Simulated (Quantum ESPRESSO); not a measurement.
# Angle-resolved view of the (111) face of bcc Li (12-atom slab), part 4 of 8

How far below the vacuum do the levels of the (111) face of bcc Li (12-atom slab) lie, and where along the normal do they sit?

Quantum ESPRESSO 7.5; DFT, LDA, plane waves, ultrasoft GBRV pseudopotentials, scalar-relativistic.

So far. Step 2 (The crystal that the slab is cut from: self-consistent …): The run ends at a pressure of -1.56 GPa. Step 4 (Projected DOS and spectra): At the Fermi level the DOS is 0.51 states/eV a cell, and on the broadened curves Li 2p holds 90 % of the total there.

### Step 5. Relaxation

System of this step: Li. The cell holds 12 atoms: 12 Li. Cell: a = 4.963 Å, b = 4.963 Å, c = 24.144 Å, α = 90.0°, β = 90.0°, γ = 60.0°. It derives from Li. How the cell was made: stoichiometric; both faces alike. Regions: L1, 1 atom (1 Li); L2, 1 atom (1 Li); L3, 1 atom (1 Li); mid, 4 atoms (4 Li); rest, 5 atoms (5 Li). Vacuum lies along c.

Levels and vacuum steps follow bond lengths, so the atoms are relaxed first. 4 atoms are held to stand for the bulk.

relax.in reads:

```
&control
  calculation = 'relax'
  prefix = 'pes'
  outdir = './tmp'
  pseudo_dir = './pp'
  tprnfor = .true.
  nstep = 45
  forc_conv_thr = 0.00117
/
&system
  ibrav = 0
  nat = 12
  ntyp = 1
  ecutwfc = 40.0
  ecutrho = 200.0
  occupations = 'smearing'
  nbnd = 29
  smearing = 'fd'
  degauss = 0.00367
/
&electrons
  conv_thr = 1.2e-08
  mixing_beta = 0.3
  electron_maxstep = 120
  mixing_mode = 'local-TF'
/
&ions
/
ATOMIC_SPECIES
Li 6.9400 li_lda_v1.4.uspp.F.UPF
CELL_PARAMETERS angstrom
 4.962899654 0.000000000 0.000000000
 2.481449827 4.297997177 0.000000000
 0.000000000 0.000000000 24.143524148
ATOMIC_POSITIONS crystal
Li 0.000000000 0.000000000 0.730776669
Li 0.333333333 0.333333333 0.688817274
Li 0.666666667 0.666666667 0.646857880
Li 0.000000000 0.000000000 0.604898486
Li 0.333333333 0.333333333 0.562939091 0 0 0
Li 0.666666667 0.666666667 0.520979697 0 0 0
Li 0.000000000 0.000000000 0.479020303 0 0 0
Li 0.333333333 0.333333333 0.437060909 0 0 0
Li 0.666666667 0.666666667 0.395101514
Li 0.000000000 0.000000000 0.353142120
Li 0.333333333 0.333333333 0.311182726
Li 0.666666667 0.666666667 0.269223331
K_POINTS automatic
6 6 1 0 0 0
```

The run is started by

```bash
$ OMP_NUM_THREADS=1 mpirun -n 8 pw.x -nk 4 -in relax.in > relax.out
```

The program printed:

```text
[banner, memory and clock lines left out]
Program PWSCF v.7.5 starts

          URL

     Message from routine setup:
     using ibrav=0 with symmetry is DISCOURAGED, use correct ibrav instead

     bravais-lattice index     =            0
     lattice parameter (alat)  =       9.3785  a.u.
     unit-cell volume          =    3475.3527 (a.u.)^3
     number of atoms/cell      =           12
     number of atomic types    =            1
     number of electrons       =        36.00
     number of Kohn-Sham states=           29
     kinetic-energy cutoff     =      40.0000  Ry
     charge density cutoff     =     200.0000  Ry
     scf convergence threshold =      1.2E-08
     mixing beta               =       0.3000
     number of iterations used =            8  local-TF  mixing
     energy convergence thresh.=      1.0E-04
     force convergence thresh. =      1.2E-03
     Exchange-correlation=  SLA  PZ   NOGX NOGC
                           (   1   1   0   0   0   0   0)
     nstep                     =           45

     celldm(1)=   9.378521  celldm(2)=   0.000000  celldm(3)=   0.000000
     celldm(4)=   0.000000  celldm(5)=   0.000000  celldm(6)=   0.000000

     crystal axes: (cart. coord. in units of alat)
               a(1) = (   1.000000   0.000000   0.000000 )
               a(2) = (   0.500000   0.866025   0.000000 )
               a(3) = (   0.000000   0.000000   4.864802 )

     reciprocal axes: (cart. coord. in units 2 pi/alat)
               b(1) = (  1.000000 -0.577350  0.000000 )
               b(2) = (  0.000000  1.154701  0.000000 )
               b(3) = (  0.000000  0.000000  0.205558 )

     PseudoPot. # 1 for Li read from file:
     ./pp/li_lda_v1.4.uspp.F.UPF
     Pseudo is Ultrasoft, Zval =  3.0
     Generated by new atomic code, or converted to UPF format
     Using radial grid of  751 points,  5 beta functions with:
                l(1) =   0
                l(2) =   0
                l(3) =   0
                l(4) =   1
                l(5) =   1
     Q(r) pseudized with 10 coefficients,  rinner =    1.150   1.150   1.150

     atomic species   valence    mass     pseudopotential
     Li                3.00     6.94000     Li( 1.00)

     12 Sym. Ops., with inversion, found ( 6 have fractional translation)

   Cartesian axes

     site n.     atom                  positions (alat units)
         1        Li     tau(   1) = (   0.0000000   0.0000000   3.5550838  )
         2        Li     tau(   2) = (   0.5000000   0.2886751   3.3509597  )
         3        Li     tau(   3) = (   1.0000000   0.5773503   3.1468355  )
         4        Li     tau(   4) = (   0.0000000   0.0000000   2.9427114  )
         5        Li     tau(   5) = (   0.5000000   0.2886751   2.7385872  )
         6        Li     tau(   6) = (   1.0000000   0.5773503   2.5344631  )
         7        Li     tau(   7) = (   0.0000000   0.0000000   2.3303389  )
         8        Li     tau(   8) = (   0.5000000   0.2886751   2.1262148  )
         9        Li     tau(   9) = (   1.0000000   0.5773503   1.9220906  )
        10        Li     tau(  10) = (   0.0000000   0.0000000   1.7179665  )
        11        Li     tau(  11) = (   0.5000000   0.2886751   1.5138423  )
        12        Li     tau(  12) = (   1.0000000   0.5773503   1.3097182  )

     number of k points=     7  Fermi-Dirac smearing, width (Ry)=  0.0037
                       cart. coord. in units 2pi/alat
        k(    1) = (   0.0000000   0.0000000   0.0000000), wk =   0.0555556
        k(    2) = (   0.0000000   0.1924501   0.0000000), wk =   0.3333333
        k(    3) = (   0.0000000   0.3849002   0.0000000), wk =   0.3333333
        k(    4) = (   0.0000000  -0.5773503   0.0000000), wk =   0.1666667
        k(    5) = (   0.1666667   0.2886751   0.0000000), wk =   0.3333333
        k(    6) = (   0.1666667  -0.6735753   0.0000000), wk =   0.6666667
        k(    7) = (   0.3333333  -0.5773503   0.0000000), wk =   0.1111111

     Dense  grid:   165769 G-vectors     FFT dimensions: (  45,  45, 216)

     Smooth grid:   118737 G-vectors     FFT dimensions: (  45,  45, 192)

     Initial potential from superposition of free atoms

     starting charge      30.5910, renormalised to      36.0000

     negative rho (up, down):  1.437E-04 0.000E+00
     Starting wfcs are   60 randomized atomic wfcs

     per-process dynamical memory:    78.1 Mb

     Self-consistent Calculation

     iteration #  1     ecut=    40.00 Ry     beta= 0.30
     Davidson diagonalization with overlap
     ethr =  1.00E-02,  avg # of iterations =  2.6

     negative rho (up, down):  3.090E-05 0.000E+00

     total energy              =    -172.27572488 Ry
     estimated scf accuracy    <       2.33738192 Ry

     iteration #  2     ecut=    40.00 Ry     beta= 0.30
     Davidson diagonalization with overlap
     ethr =  6.49E-03,  avg # of iterations =  1.0

     negative rho (up, down):  2.795E-06 0.000E+00

     total energy              =    -171.32241309 Ry
     estimated scf accuracy    <       1.49203663 Ry

     iteration #  3     ecut=    40.00 Ry     beta= 0.30
     Davidson diagonalization with overlap
     ethr =  4.14E-03,  avg # of iterations =  1.0

     negative rho (up, down):  1.734E-06 0.000E+00

     total energy              =    -171.37621302 Ry
     estimated scf accuracy    <       0.05869036 Ry

     iteration #  4     ecut=    40.00 Ry     beta= 0.30
     Davidson diagonalization with overlap
     ethr =  1.63E-04,  avg # of iterations =  3.9

     negative rho (up, down):  5.030E-06 0.000E+00

     total energy              =    -171.40865036 Ry
     estimated scf accuracy    <       0.02260697 Ry

     iteration #  5     ecut=    40.00 Ry     beta= 0.30
     Davidson diagonalization with overlap
     ethr =  6.28E-05,  avg # of iterations =  4.1

     negative rho (up, down):  1.131E-06 0.000E+00

     total energy              =    -171.40939143 Ry
     estimated scf accuracy    <       0.00206682 Ry

     iteration #  6     ecut=    40.00 Ry     beta= 0.30
     Davidson diagonalization with overlap
     ethr =  5.74E-06,  avg # of iterations =  8.6

     negative rho (up, down):  4.513E-08 0.000E+00

     total energy              =    -171.40997660 Ry
     estimated scf accuracy    <       0.00057136 Ry

     iteration #  7     ecut=    40.00 Ry     beta= 0.30
     Davidson diagonalization with overlap
     ethr =  1.59E-06,  avg # of iterations =  3.1

     total energy              =    -171.40974574 Ry
     estimated scf accuracy    <       0.00043567 Ry

     iteration #  8     ecut=    40.00 Ry     beta= 0.30
[...]
k = 0.0000-0.5774 0.0000 ( 14826 PWs)   bands (ev):

[...]
k = 0.1667 0.2887 0.0000 ( 14861 PWs)   bands (ev):

[...]
k = 0.1667-0.6736 0.0000 ( 14817 PWs)   bands (ev):

[...]
k = 0.3333-0.5774 0.0000 ( 14826 PWs)   bands (ev):

[...]
0.3256   1.2974   1.2974   2.6004   2.6004

     the Fermi energy is    -1.0628 ev

!    total energy              =    -171.41509784 Ry
[...]
smearing contrib. (-TS)   =      -0.00432121 Ry
     internal energy E=F+TS    =    -171.41077663 Ry

     The total energy is F=E-TS. E is the sum of the following terms:
     one-electron contribution =    -531.96478540 Ry
     hartree contribution      =     248.33771443 Ry
     xc contribution           =     -37.86768979 Ry
     ewald contribution        =     150.08398413 Ry

     convergence has been achieved in  10 iterations

     Forces acting on atoms (cartesian axes, Ry/au):

[...]
Total force =     0.003527     Total SCF correction =     0.000005
     Energy error            =      2.9E-05 Ry
     Gradient error          =      2.2E-03 Ry/Bohr

     number of scf cycles    =  13
     number of bfgs steps    =  12

     energy             old  =    -171.4150688257 Ry
     energy             new  =    -171.4150978394 Ry

     CASE: energy            _new < energy            _old

     new trust radius        =       0.0078566434 bohr
     new conv_thr            =       0.0000000001 Ry

ATOMIC_POSITIONS (crystal)
Li              -0.0000000000       -0.0000000000        0.7262649089
Li               0.3333333330        0.3333333330        0.6794086291
Li               0.6666666670        0.6666666670        0.6500080448
Li               0.0000000000       -0.0000000000        0.6067551946
Li               0.3333333330        0.3333333330        0.5629390910    0   0   0
Li               0.6666666670        0.6666666670        0.5209796970    0   0   0
Li               0.0000000000        0.0000000000        0.4790203030    0   0   0
Li               0.3333333330        0.3333333330        0.4370609090    0   0   0
Li               0.6666666670        0.6666666670        0.3932448054
Li              -0.0000000000        0.0000000000        0.3499919552
Li               0.3333333330        0.3333333330        0.3205913709
Li               0.6666666670        0.6666666670        0.2737350911

     XML data file
     NEW-OLD atomic charge density approx. for the potential

[...]
per-process dynamical memory:    89.1 Mb

     Self-consistent Calculation

[...]
total energy              =    -171.41514005 Ry
[...]
iteration #  4     ecut=    40.00 Ry     beta= 0.30
     Davidson diagonalization with overlap
     ethr =  3.56E-09,  avg # of iterations =  3.7

     negative rho (up, down):  6.307E-08 0.000E+00

     total energy              =    -171.41513995 Ry
     estimated scf accuracy    <       0.00000093 Ry

     iteration #  5     ecut=    40.00 Ry     beta= 0.30
     Davidson diagonalization with overlap
     ethr =  2.57E-09,  avg # of iterations =  1.3

     negative rho (up, down):  7.311E-08 0.000E+00

     total energy              =    -171.41514004 Ry
     estimated scf accuracy    <       0.00000017 Ry

     iteration #  6     ecut=    40.00 Ry     beta= 0.30
     Davidson diagonalization with overlap
     ethr =  4.81E-10,  avg # of iterations =  2.0

     negative rho (up, down):  3.111E-07 0.000E+00

     total energy              =    -171.41514014 Ry
     estimated scf accuracy    <       0.00000014 Ry

     iteration #  7     ecut=    40.00 Ry     beta= 0.30
     Davidson diagonalization with overlap
     ethr =  4.02E-10,  avg # of iterations =  2.3

     negative rho (up, down):  3.431E-07 0.000E+00

     total energy              =    -171.41514017 Ry
     estimated scf accuracy    <       0.00000001 Ry

     iteration #  8     ecut=    40.00 Ry     beta= 0.30
     Davidson diagonalization with overlap
     ethr =  3.68E-11,  avg # of iterations =  4.0

     negative rho (up, down):  5.899E-07 0.000E+00

     total energy              =    -171.41514017 Ry
     estimated scf accuracy    <          8.1E-09 Ry

     iteration #  9     ecut=    40.00 Ry     beta= 0.30
     Davidson diagonalization with overlap
     ethr =  2.25E-11,  avg # of iterations =  2.6

     negative rho (up, down):  5.632E-07 0.000E+00

     total energy              =    -171.41514018 Ry
     estimated scf accuracy    <          1.8E-09 Ry

     iteration # 10     ecut=    40.00 Ry     beta= 0.30
     Davidson diagonalization with overlap
     ethr =  4.89E-12,  avg # of iterations =  1.6

     negative rho (up, down):  5.569E-07 0.000E+00

     total energy              =    -171.41514018 Ry
     estimated scf accuracy    <          3.2E-10 Ry

     iteration # 11     ecut=    40.00 Ry     beta= 0.30
     Davidson diagonalization with overlap
     ethr =  8.91E-13,  avg # of iterations =  3.4

     negative rho (up, down):  5.610E-07 0.000E+00

     End of self-consistent calculation

          k = 0.0000 0.0000 0.0000 ( 14875 PWs)   bands (ev):

[...]
1.6341   1.7295   1.7949   1.7949   1.8827

          k = 0.0000 0.1925 0.0000 ( 14901 PWs)   bands (ev):

[...]
1.5885   1.7865   2.0376   2.1219   2.5022

          k = 0.0000 0.3849 0.0000 ( 14838 PWs)   bands (ev):

[...]
0.9452   1.3375   1.9228   2.1489   2.3352

          k = 0.0000-0.5774 0.0000 ( 14826 PWs)   bands (ev):

[...]
0.7285   1.2240   1.8388   2.0515   2.1294

          k = 0.1667 0.2887 0.0000 ( 14861 PWs)   bands (ev):

[...]
-46.7903 -46.7840 -46.6746 -46.6746  -3.8640  -3.4867  -2.7197  -1.7807
    -0.9293  -0.9141  -0.8407  -0.5389  -0.5302  -0.0574   0.3023   0.6362
     1.1749   1.6014   1.7048   2.5140   2.6499

          k = 0.1667-0.6736 0.0000 ( 14817 PWs)   bands (ev):

   -47.8054 -47.8054 -47.0567 -47.0567 -46.8402 -46.8402 -46.8058 -46.8022
   -46.7895 -46.7860 -46.6747 -46.6747  -3.1915  -2.8178  -2.1912  -2.0564
    -1.8024  -1.2988  -1.1469  -1.0056  -0.8877  -0.3515  -0.1287   0.2490
     0.7297   1.3624   1.4031   2.5496   2.6794

          k = 0.3333-0.5774 0.0000 ( 14826 PWs)   bands (ev):

   -47.8054 -47.8054 -47.0567 -47.0567 -46.8402 -46.8402 -46.8055 -46.8020
   -46.7879 -46.7879 -46.6747 -46.6747  -2.3712  -2.3708  -2.3708  -1.9964
    -1.9964  -1.9829  -1.2122  -1.2122  -1.1763  -0.3507  -0.3507  -0.0221
     0.3258   1.2970   1.2970   2.6031   2.6031

     the Fermi energy is    -1.0634 ev

!    total energy              =    -171.41514018 Ry
     estimated scf accuracy    <          2.3E-11 Ry
     smearing contrib. (-TS)   =      -0.00433303 Ry
     internal energy E=F+TS    =    -171.41080715 Ry

     The total energy is F=E-TS. E is the sum of the following terms:
     one-electron contribution =    -532.27797376 Ry
     hartree contribution      =     248.49379287 Ry
     xc contribution           =     -37.86801958 Ry
     ewald contribution        =     150.24139332 Ry

     convergence has been achieved in  11 iterations

     Forces acting on atoms (cartesian axes, Ry/au):

[...]
atom    4 type  1   force =    -0.00000000    0.00000000   -0.00198063
     atom    5 type  1   force =     0.00000000   -0.00000000   -0.00520175
     atom    6 type  1   force =    -0.00000000    0.00000000    0.00122740
     atom    7 type  1   force =     0.00000000    0.00000000   -0.00122740
     atom    8 type  1   force =     0.00000000    0.00000000    0.00520175
     atom    9 type  1   force =     0.00000000    0.00000000    0.00198063
     atom   10 type  1   force =     0.00000000    0.00000000    0.00064246
     atom   11 type  1   force =    -0.00000000   -0.00000000    0.00035155
     atom   12 type  1   force =     0.00000000    0.0
```

Wall time 11 min (8 MPI ranks of Arm Neoverse N1, shared host).

Relaxation path:

```
step  energy less that of the first step (eV)  largest force (eV/Å)
   1                                   0.0000                0.2177
   2                                  -0.0027                0.2140
   3                                  -0.0057                0.2100
   4                                  -0.0100                0.2040
   5                                  -0.0162                0.1947
   6                                  -0.0250                0.1806
   7                                  -0.0367                0.1590
   8                                  -0.0512                0.1264
   9                                  -0.0660                0.0904
  10                                  -0.0719                0.1325
  11                                  -0.0721                0.1316
  12                                  -0.0723                0.1315
  13                                  -0.0727                0.1322
  14                                  -0.0733                0.1337
  15                                  -0.0742                0.1366
  16                                  -0.0754                0.1413
  17                                  -0.0769                0.1488
  18                                  -0.0784                0.1605
  19                                  -0.0790                0.1743
  20                                  -0.0792                0.1755
  21                                  -0.0793                0.1764
  22                                  -0.0796                0.1774
```

The atoms that moved most (Å):

```
atom     dx     dy      dz  length
 Li2  0.000  0.000  -0.264   0.264
Li11  0.000  0.000   0.264   0.264
Li12  0.000  0.000   0.166   0.166
 Li1  0.000  0.000  -0.166   0.166
 Li3  0.000  0.000   0.055   0.055
Li10  0.000  0.000  -0.055   0.055
 Li9  0.000  0.000   0.033   0.033
 Li4  0.000  0.000  -0.033   0.033
```

The relaxed structure:

```cif
data_structure
_symmetry_space_group_name_H-M 'P 1'
_symmetry_Int_Tables_number 1
_cell_length_a 4.9629
_cell_length_b 4.9629
_cell_length_c 24.1435
_cell_angle_alpha 90.000
_cell_angle_beta 90.000
_cell_angle_gamma 60.000
_cell_volume 514.99
loop_
_atom_site_label
_atom_site_type_symbol
_atom_site_fract_x
_atom_site_fract_y
_atom_site_fract_z
_atom_site_occupancy
Li1 Li 0.00000 0.00000 0.72389 1
Li2 Li 0.33333 0.33333 0.67787 1
Li3 Li 0.66667 0.66667 0.64913 1
Li4 Li 0.00000 0.00000 0.60354 1
Li5 Li 0.33333 0.33333 0.56294 1
Li6 Li 0.66667 0.66667 0.52098 1
Li7 Li 0.00000 0.00000 0.47902 1
Li8 Li 0.33333 0.33333 0.43706 1
Li9 Li 0.66667 0.66667 0.39646 1
Li10 Li 0.00000 0.00000 0.35087 1
Li11 Li 0.33333 0.33333 0.32213 1
Li12 Li 0.66667 0.66667 0.27611 1
```

Numbers from this step:

```yaml
free_energy: -2332.2281 eV
fermi_energy: -1.076 eV
```

The relaxation ends 6.6 meV an atom lower, with a reported largest force of 0.18 eV/Å.

(Part 4 of 8 ends here.)

[Logs are printed without paths, hosts, clocks, repeated set-up lines and the standing remarks that a program may print on its own settings, such as how far it seeks lower states.]

[Hosts, paths, dates, database ids (printed as entryN), source tags and the programs' standing remarks are cut or masked in the printed files.]

[Maps of the electrostatic potential energy from the unnamed code leave out the sawtooth potential of an applied field or a dipole correction, so their vacuum need not be flat; work functions include it.]
